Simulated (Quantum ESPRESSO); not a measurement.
# Bands by layer and vacuum level of the (110) face of hcp Be (28-atom slab), part 7 of 8

Wanted: the bands by layer, the work function or ionisation potential, and valence spectra of the (110) face of hcp Be (28-atom slab).

Quantum ESPRESSO 7.5; DFT, PBEsol, plane waves, ultrasoft GBRV pseudopotentials, scalar-relativistic.

So far, work function, upper face (eV): step 4 (planar potential and vacuum level) 4.03; step 8 (before relaxation: planar potential) 4.00.

### 10. Before relaxation: bands

The bands are solved at chosen points on the fixed potential, and their plane-wave coefficients give each state's share by layer.

Input file bands.in:

```
&control
  calculation = 'bands'
  prefix = 'pes'
  outdir = './tmp'
  pseudo_dir = './pp'
  verbosity = 'high'
/
&system
  ibrav = 0
  nat = 28
  ntyp = 1
  ecutwfc = 40.0
  ecutrho = 200.0
  occupations = 'smearing'
  nbnd = 76
  smearing = 'fd'
  degauss = 0.00367
/
&electrons
  conv_thr = 1.7e-07
  mixing_beta = 0.3
  electron_maxstep = 120
  mixing_mode = 'local-TF'
  diago_full_acc = .true.
/
ATOMIC_SPECIES
Be 9.0122 be_pbesol_v1.4.uspp.F.UPF
CELL_PARAMETERS angstrom
 3.584200000 0.000000000 0.000000000
 0.000000000 3.958255711 0.000000000
 0.000000000 0.000000000 28.854450000
ATOMIC_POSITIONS crystal
Be 0.750000000 0.333333333 0.757403104
Be 0.250000000 0.666666667 0.757403104
Be 0.750000000 0.833333333 0.717802627
Be 0.250000000 0.166666667 0.717802627
Be 0.750000000 0.333333333 0.678202149
Be 0.250000000 0.666666667 0.678202149
Be 0.750000000 0.833333333 0.638601671
Be 0.250000000 0.166666667 0.638601671
Be 0.750000000 0.333333333 0.599001194
Be 0.250000000 0.666666667 0.599001194
Be 0.750000000 0.833333333 0.559400716
Be 0.250000000 0.166666667 0.559400716
Be 0.750000000 0.333333333 0.519800239
Be 0.250000000 0.666666667 0.519800239
Be 0.750000000 0.833333333 0.480199761
Be 0.250000000 0.166666667 0.480199761
Be 0.750000000 0.333333333 0.440599284
Be 0.250000000 0.666666667 0.440599284
Be 0.750000000 0.833333333 0.400998806
Be 0.250000000 0.166666667 0.400998806
Be 0.750000000 0.333333333 0.361398329
Be 0.250000000 0.666666667 0.361398329
Be 0.750000000 0.833333333 0.321797851
Be 0.250000000 0.166666667 0.321797851
Be 0.750000000 0.333333333 0.282197373
Be 0.250000000 0.666666667 0.282197373
Be 0.750000000 0.833333333 0.242596896
Be 0.250000000 0.166666667 0.242596896
K_POINTS crystal
36
 0.50000000 0.00000000 0.00000000 1
 0.45000000 0.00000000 0.00000000 1
 0.40000000 0.00000000 0.00000000 1
 0.35000000 0.00000000 0.00000000 1
 0.30000000 0.00000000 0.00000000 1
 0.25000000 0.00000000 0.00000000 1
 ! [... 28 more points ...]
 0.50000000 0.12500000 0.00000000 1
 0.50000000 0.06250000 0.00000000 1
```

Started as:

```sh
$ OMP_NUM_THREADS=1 mpirun -n 4 pw.x -nk 4 -in bands.in > bands.out
```

Log:

```text
[banner, memory and clock lines left out]
Program PWSCF v.7.5 starts

          URL

     Atomic positions and unit cell read from directory:
     ./tmp/pes.save/

     Message from routine setup:
     using ibrav=0 with symmetry is DISCOURAGED, use correct ibrav instead

     G-vector sticks info

     bravais-lattice index     =            0
     lattice parameter (alat)  =       6.7732  a.u.
     unit-cell volume          =    2762.5203 (a.u.)^3
     number of atoms/cell      =           28
     number of atomic types    =            1
     number of electrons       =       112.00
     number of Kohn-Sham states=           76
     kinetic-energy cutoff     =      40.0000  Ry
     charge density cutoff     =     200.0000  Ry
     Exchange-correlation= SLA  PW   PSX  PSC
                           (   1   4  10   8   0   0   0)

     celldm(1)=   6.773156  celldm(2)=   0.000000  celldm(3)=   0.000000
     celldm(4)=   0.000000  celldm(5)=   0.000000  celldm(6)=   0.000000

     crystal axes: (cart. coord. in units of alat)
               a(1) = (   1.000000   0.000000   0.000000 )
               a(2) = (   0.000000   1.104362   0.000000 )
               a(3) = (   0.000000   0.000000   8.050458 )

     reciprocal axes: (cart. coord. in units 2 pi/alat)
               b(1) = (  1.000000  0.000000  0.000000 )
               b(2) = (  0.000000  0.905500  0.000000 )
               b(3) = (  0.000000  0.000000  0.124217 )

     PseudoPot. # 1 for Be read from file:
     ./pp/be_pbesol_v1.4.uspp.F.UPF
     Pseudo is Ultrasoft, Zval =  4.0
     Generated by new atomic code, or converted to UPF format
     Using radial grid of  769 points,  6 beta functions with:
                l(1) =   0
                l(2) =   0
                l(3) =   0
                l(4) =   1
                l(5) =   1
                l(6) =   2
     Q(r) pseudized with 10 coefficients,  rinner =    1.000   1.000   1.000
                                                       1.000   1.000

     atomic species   valence    mass     pseudopotential
     Be                4.00     9.01220     Be( 1.00)

      8 Sym. Ops., with inversion, found ( 6 have fractional translation)

                                    s                        frac. trans.

      isym =  1     identity

 cryst.   s( 1) = (     1          0          0      )
                  (     0          1          0      )
                  (     0          0          1      )

 cart.    s( 1) = (  1.0000000  0.0000000  0.0000000 )
                  (  0.0000000  1.0000000  0.0000000 )
                  (  0.0000000  0.0000000  1.0000000 )

      isym =  2     180 deg rotation - cart. axis [0,0,1]

 cryst.   s( 2) = (    -1          0          0      )
                  (     0         -1          0      )
                  (     0          0          1      )

 cart.    s( 2) = ( -1.0000000  0.0000000  0.0000000 )
                  (  0.0000000 -1.0000000  0.0000000 )
                  (  0.0000000  0.0000000  1.0000000 )

      isym =  3     180 deg rotation - cart. axis [0,1,0]

 cryst.   s( 3) = (    -1          0          0      )    f =(  0.5000000 )
                  (     0          1          0      )       (  0.5000000 )
                  (     0          0         -1      )       (  0.0000000 )

 cart.    s( 3) = ( -1.0000000  0.0000000  0.0000000 )    f =(  0.5000000 )
                  (  0.0000000  1.0000000  0.0000000 )       (  0.5521812 )
                  (  0.0000000  0.0000000 -1.0000000 )       (  0.0000000 )

      isym =  4     180 deg rotation - cart. axis [1,0,0]

 cryst.   s( 4) = (     1          0          0      )    f =(  0.5000000 )
                  (     0         -1          0      )       (  0.5000000 )
                  (     0          0         -1      )       (  0.0000000 )

 cart.    s( 4) = (  1.0000000  0.0000000  0.0000000 )    f =(  0.5000000 )
                  (  0.0000000 -1.0000000  0.0000000 )       (  0.5521812 )
                  (  0.0000000  0.0000000 -1.0000000 )       (  0.0000000 )

      isym =  5     inversion

 cryst.   s( 5) = (    -1          0          0      )    f =(  0.0000000 )
                  (     0         -1          0      )       (  0.5000000 )
                  (     0          0         -1      )       (  0.0000000 )

 cart.    s( 5) = ( -1.0000000  0.0000000  0.0000000 )    f =(  0.0000000 )
                  (  0.0000000 -1.0000000  0.0000000 )       (  0.5521812 )
                  (  0.0000000  0.0000000 -1.0000000 )       (  0.0000000 )

      isym =  6     inv. 180 deg rotation - cart. axis [0,0,1]

 cryst.   s( 6) = (     1          0          0      )    f =(  0.0000000 )
                  (     0          1          0      )       (  0.5000000 )
                  (     0          0         -1      )       (  0.0000000 )

 cart.    s( 6) = (  1.0000000  0.0000000  0.0000000 )    f =(  0.0000000 )
                  (  0.0000000  1.0000000  0.0000000 )       (  0.5521812 )
                  (  0.0000000  0.0000000 -1.0000000 )       (  0.0000000 )

      isym =  7     inv. 180 deg rotation - cart. axis [0,1,0]

 cryst.   s( 7) = (     1          0          0      )    f =(  0.5000000 )
                  (     0         -1          0      )       (  0.0000000 )
                  (     0          0          1      )       (  0.0000000 )

 cart.    s( 7) = (  1.0000000  0.0000000  0.0000000 )    f =(  0.5000000 )
                  (  0.0000000 -1.0000000  0.0000000 )       (  0.0000000 )
                  (  0.0000000  0.0000000  1.0000000 )       (  0.0000000 )

      isym =  8     inv. 180 deg rotation - cart. axis [1,0,0]

 cryst.   s( 8) = (    -1          0          0      )    f =(  0.5000000 )
                  (     0          1          0      )       (  0.0000000 )
                  (     0          0          1      )       (  0.0000000 )

 cart.    s( 8) = ( -1.0000000  0.0000000  0.0000000 )    f =(  0.5000000 )
                  (  0.0000000  1.0000000  0.0000000 )       (  0.0000000 )
                  (  0.0000000  0.0000000  1.0000000 )       (  0.0000000 )

   Cartesian axes

     site n.     atom                  positions (alat units)
         1        Be     tau(   1) = (   0.7500000   0.3681208   6.0974415  )
         2        Be     tau(   2) = (   0.2500000   0.7362416   6.0974415  )
         3        Be     tau(   3) = (   0.7500000   0.9203020   5.7786396  )
         4        Be     tau(   4) = (   0.2500000   0.1840604   5.7786396  )
         5        Be     tau(   5) = (   0.7500000   0.3681208   5.4598376  )
         6        Be     tau(   6) = (   0.2500000   0.7362416   5.4598376  )
         7        Be     tau(   7) = (   0.7500000   0.9203020   5.1410357  )
[...]
k(   10) = (   0.0500000   0.0000000   0.0000000), wk =   0.0555556
        k(   11) = (   0.0000000   0.0000000   0.0000000), wk =   0.0555556
        k(   12) = (   0.0000000   0.0565937   0.0000000), wk =   0.0555556
        k(   13) = (   0.0000000   0.1131875   0.0000000), wk =   0.0555556
        k(   14) = (   0.0000000   0.1697812   0.0000000), wk =   0.0555556
        k(   15) = (   0.0000000   0.2263750   0.0000000), wk =   0.0555556
        k(   16) = (   0.0000000   0.2829687   0.0000000), wk =   0.0555556
[...]
cryst. coord.
[...]
k(   29) = (   0.5000000   0.5000000   0.0000000), wk =   0.0555556
        k(   30) = (   0.5000000   0.4375000   0.0000000), wk =   0.0555556
        k(   31) = (   0.5000000   0.3750000   0.0000000), wk =   0.0555556
        k(   32) = (   0.5000000   0.3125000   0.0000000), wk =   0.0555556
        k(   33) = (   0.5000000   0.2500000   0.0000000), wk =   0.0555556
        k(   34) = (   0.5000000   0.1875000   0.0000000), wk =   0.0555556
        k(   35) = (   0.5000000   0.1250000   0.0000000), wk =   0.0555556
        k(   36) = (   0.5000000   0.0625000   0.0000000), wk =   0.0555556

     Dense  grid:   131919 G-vectors     FFT dimensions: (  32,  36, 250)

     Smooth grid:    94395 G-vectors     FFT dimensions: (  30,  32, 225)

     Dynamical RAM for                 wfc:      13.69 MB

     Dynamical RAM for     wfc (w. buffer):      13.69 MB

     Dynamical RAM for           str. fact:       2.01 MB

     Dynamical RAM for           local pot:       0.00 MB

     Dynamical RAM for          nlocal pot:      70.59 MB

     Dynamical RAM for                qrad:       1.14 MB

     Dynamical RAM for          rho,v,vnew:      12.63 MB

     Dynamical RAM for           G-vectors:       8.27 MB

     Dynamical RAM for          h,s,v(r/c):       1.06 MB

     Dynamical RAM for          <psi|beta>:       0.45 MB

     Dynamical RAM for                 psi:      27.37 MB

     Dynamical RAM for                hpsi:      27.37 MB

     Dynamical RAM for                spsi:      27.37 MB

     Dynamical RAM for      wfcinit/wfcrot:      27.51 MB

     Dynamical RAM for           addusdens:      75.99 MB

     The potential is recalculated from file :
     ./tmp/pes.save/charge-density

     negative rho (up, down):  1.209E-04 0.000E+00
     Starting wfcs are  140 randomized atomic wfcs

     Band Structure Calculation
     Davidson diagonalization with overlap

     Computing kpt #:     1  of     9 on this pool

     Computing kpt #:     2  of     9 on this pool

     Computing kpt #:     3  of     9 on this pool

     Computing kpt #:     4  of     9 on this pool

     Computing kpt #:     5  of     9 on this pool
     c_bands:  1 eigenvalues not converged

     Computing kpt #:     6  of     9 on this pool

     Computing kpt #:     7  of     9 on this pool

     Computing kpt #:     8  of     9 on this pool

     Computing kpt #:     9  of     9 on this pool

     ethr =  1.52E-10,  avg # of iterations = 42.3

     End of band structure calculation

          k = 0.5000 0.0000 0.0000 ( 11830 PWs)   bands (ev):

   -96.6879 -96.6879 -96.6878 -96.6878 -96.0457 -96.0457 -96.0410 -96.0410
   -96.0359 -96.0359 -96.0337 -96.0337 -96.0328 -96.0328 -96.0326 -96.0326
   -96.0066 -96.0066 -96.0065 -96.0065 -95.9997 -95.9997 -95.9996 -95.9996
   -95.7378 -95.7378 -95.7378 -95.7378  -5.9724  -5.9724  -5.6231  -5.6231
    -5.0805  -5.0805  -4.3522  -4.3522  -3.4591  -3.4591  -2.4056  -2.4056
    -1.2213  -1.2213  -0.4681  -0.4681  -0.0550  -0.0550   0.0301   0.0301
     0.5775   0.5775   1.2141   1.2141   1.3716   1.3716   1.9062   1.9062
     3.4194   3.4194   3.7938   3.7938   4.2693   4.2693   4.2928   4.2928
     4.4806   4.4806   4.4855   4.4855   5.6980   5.6980   6.8324   6.8324
     6.8545   6.8545   7.4083   7.4083

          k = 0.4500 0.0000 0.0000 ( 11856 PWs)   bands (ev):

   -96.6885 -96.6885 -96.6872 -96.6872 -96.0477 -96.0438 -96.0426 -96.0394
   -96.0369 -96.0348 -96.0342 -96.0333 -96.0331 -96.0328 -96.0325 -96.0324
   -96.0079 -96.0078 -96.0054 -96.0053 -95.9997 -95.9997 -95.9997 -95.9997
   -95.7385 -95.7385 -95.7372 -95.7372  -6.3786  -6.0306  -5.5258  -5.4893
    -5.1748  -4.7617  -4.6301  -3.9005  -3.8675  -3.0084  -2.8090  -1.9609
    -1.6124  -0.7924  -0.6493  -0.3340  -0.3141  -0.2288   0.0876   0.4196
     0.4220   0.6975   0.9195   1.2610   1.3969   1.5650   1.8222   1.9882
[...]
7.0381   7.1058   7.1198   7.6975

          k = 0.4000 0.0000 0.0000 ( 11854 PWs)   bands (ev):

[...]
6.8469   7.2769   7.4180   7.9631

          k = 0.3500 0.0000 0.0000 ( 11860 PWs)   bands (ev):

[...]
6.6032   7.5215   7.7717   8.1393

          k = 0.3000 0.0000 0.0000 ( 11846 PWs)   bands (ev):

[...]
6.6529   7.6680   7.8146   8.0898

          k = 0.2500 0.0000 0.0000 ( 11798 PWs)   bands (ev):

[...]
6.9309   7.4936   7.5462   7.5538

          k = 0.2000 0.0000 0.0000 ( 11790 PWs)   bands (ev):

[...]
6.8861   7.0455   7.0467   7.0722

          k = 0.1500 0.0000 0.0000 ( 11793 PWs)   bands (ev):

[...]
6.7120   6.8457   7.2074   7.2262

          k = 0.1000 0.0000 0.0000 ( 11821 PWs)   bands (ev):

[...]
6.6726   6.7627   7.1473   7.4929

          k = 0.0500 0.0000 0.0000 ( 11827 PWs)   bands (ev):

[...]
6.7699   6.7973   7.1090   7.5049

          k = 0.0000 0.0000 0.0000 ( 11839 PWs)   bands (ev):

[...]
6.7979   6.8117   7.0986   7.5217

          k = 0.0000 0.0566 0.0000 ( 11821 PWs)   bands (ev):

[...]
6.7242   6.8286   6.8472   7.3613

          k = 0.0000 0.1132 0.0000 ( 11801 PWs)   bands (ev):

[...]
6.5888   6.9000   6.9125   7.1551

          k = 0.0000 0.1698 0.0000 ( 11769 PWs)   bands (ev):

[...]
6.5471   6.9010   7.0734   7.0911

          k = 0.0000 0.2264 0.0000 ( 11773 PWs)   bands (ev):

[...]
6.6839   6.7767   7.2328   7.2606

          k = 0.0000 0.2830 0.0000 ( 11803 PWs)   bands (ev):

[...]
6.6030   6.8004   7.4887   7.5224

[...]
k = 0.5000 0.4527 0.0000 ( 11712 PWs)   bands (ev):

[...]
9.5473   9.5473   9.5473   9.5473

          k = 0.5000 0.3962 0.0000 ( 11746 PWs)   bands (ev):

[...]
9.2136   9.2136   9.9061   9.9061

          k = 0.5000 0.3396 0.0000 ( 11782 PWs)   bands (ev):

[...]
9.1480   9.1480   9.2414   9.2414

          k = 0.5000 0.2830 0.0000 ( 11814 PWs)   bands (ev):

[...]
8.1119   8.1119   8.4859   8.4859

          k = 0.5000 0.2264 0.0000 ( 11848 PWs)   bands (ev):

[...]
7.5065   7.5065   8.5254   8.5254

          k = 0.5000 0.1698 0.0000 ( 11872 PWs)   bands (ev):

[...]
7.7000   7.7000   7.9505   7.9505

          k = 0.5000 0.1132 0.0000 ( 11880 PWs)   bands (ev):

[...]
7.3505   7.3505   7.4813   7.4813

          k = 0.5000 0.0566 0.0000 ( 11880 PWs)   bands (ev):

[...]
-96.0359 -96.0359 -96.0338 -96.0338 -96.0329 -96.0329 -96.0328 -96.0328
   -96.0066 -96.0066 -96.0066 -96.0066 -95.9998 -95.9998 -95.9998 -95.9998
   -95.7379 -95.7379 -95.7379 -95.7379  -5.9442  -5.9442  -5.5951  -5.5951
    -5.0527  -5.0527  -4.3251  -4.3251  -3.4335  -3.4335  -2.3830  -2.3830
    -1.2055  -1.2055  -0.6208  -0.6208  -0.2170  -0.2170   0.0255   0.0255
     0.4024   0.4024   1.0745   1.0745   1.2665   1.2665   1.7219   1.7219
     3.5547   3.5547   3.9535   3.9535   4.2535   4.2535   4.4950   4.4950
     4.6869   4.6869   4.7018   4.7018   5.5851   5.5851   6.8919   6.8919
     7.0002   7.0002   7.3384   7.3384

     XML data file, pseudopotentials, collected wavefunctions

                                        0.00s GPU  (     511 calls)
```

The job ended after 3.5 min (4 MPI ranks of Arm Neoverse V1, shared host).

A(k,E), total over k along the path and E. Zero: Fermi level.

Ten even steps from '0' (0.1 eV⁻¹) to '9' (14.5 eV⁻¹), each cell a mean:
```
0234568553232223234201222322434433000
1100441513423321220126000000000017001
0104211241112112202064423422222220620
0165310022012542010530011022122224340
9731011114755565787522222000000000259
2321111113332245334222222444544444432
2111100210123123320000000000000000022
0101123123211234323200000000000000000
0023212332212310233320000000000000000
2331332111132212231222000000000000022
4222232232224221215445400000000000444
2332322323321111120222243000000044212
3324333443321123212245442443344414343
3431223312222211010002313201000241233
0224121123322220000000233342424224420
1110322322221012111212253214142224221
0111011332222210010000005442423460000
2011211100001111110001222343434402222
0211122100001211112211002335153320000
2012110001010110110002220144453201222
0211211000000032012220022123832022100
1212000011111101211222202223032220121
```
Columns: k along the path (Å⁻¹) from 0 to 3.34 (not evenly spaced); rows upwards: E (eV) from -7.7 to 3.7.

(Part 7 of 8 ends here.)

[Logs are printed without paths, hosts, clocks, repeated set-up lines and the standing remarks that a program may print on its own settings, such as how far it seeks lower states.]

[Hosts, paths, dates, database ids (printed as entryN), source tags and the programs' standing remarks are cut or masked in the printed files.]

[Maps of the electrostatic potential energy from the unnamed code leave out the sawtooth potential of an applied field or a dipole correction, so their vacuum need not be flat; work functions include it.]
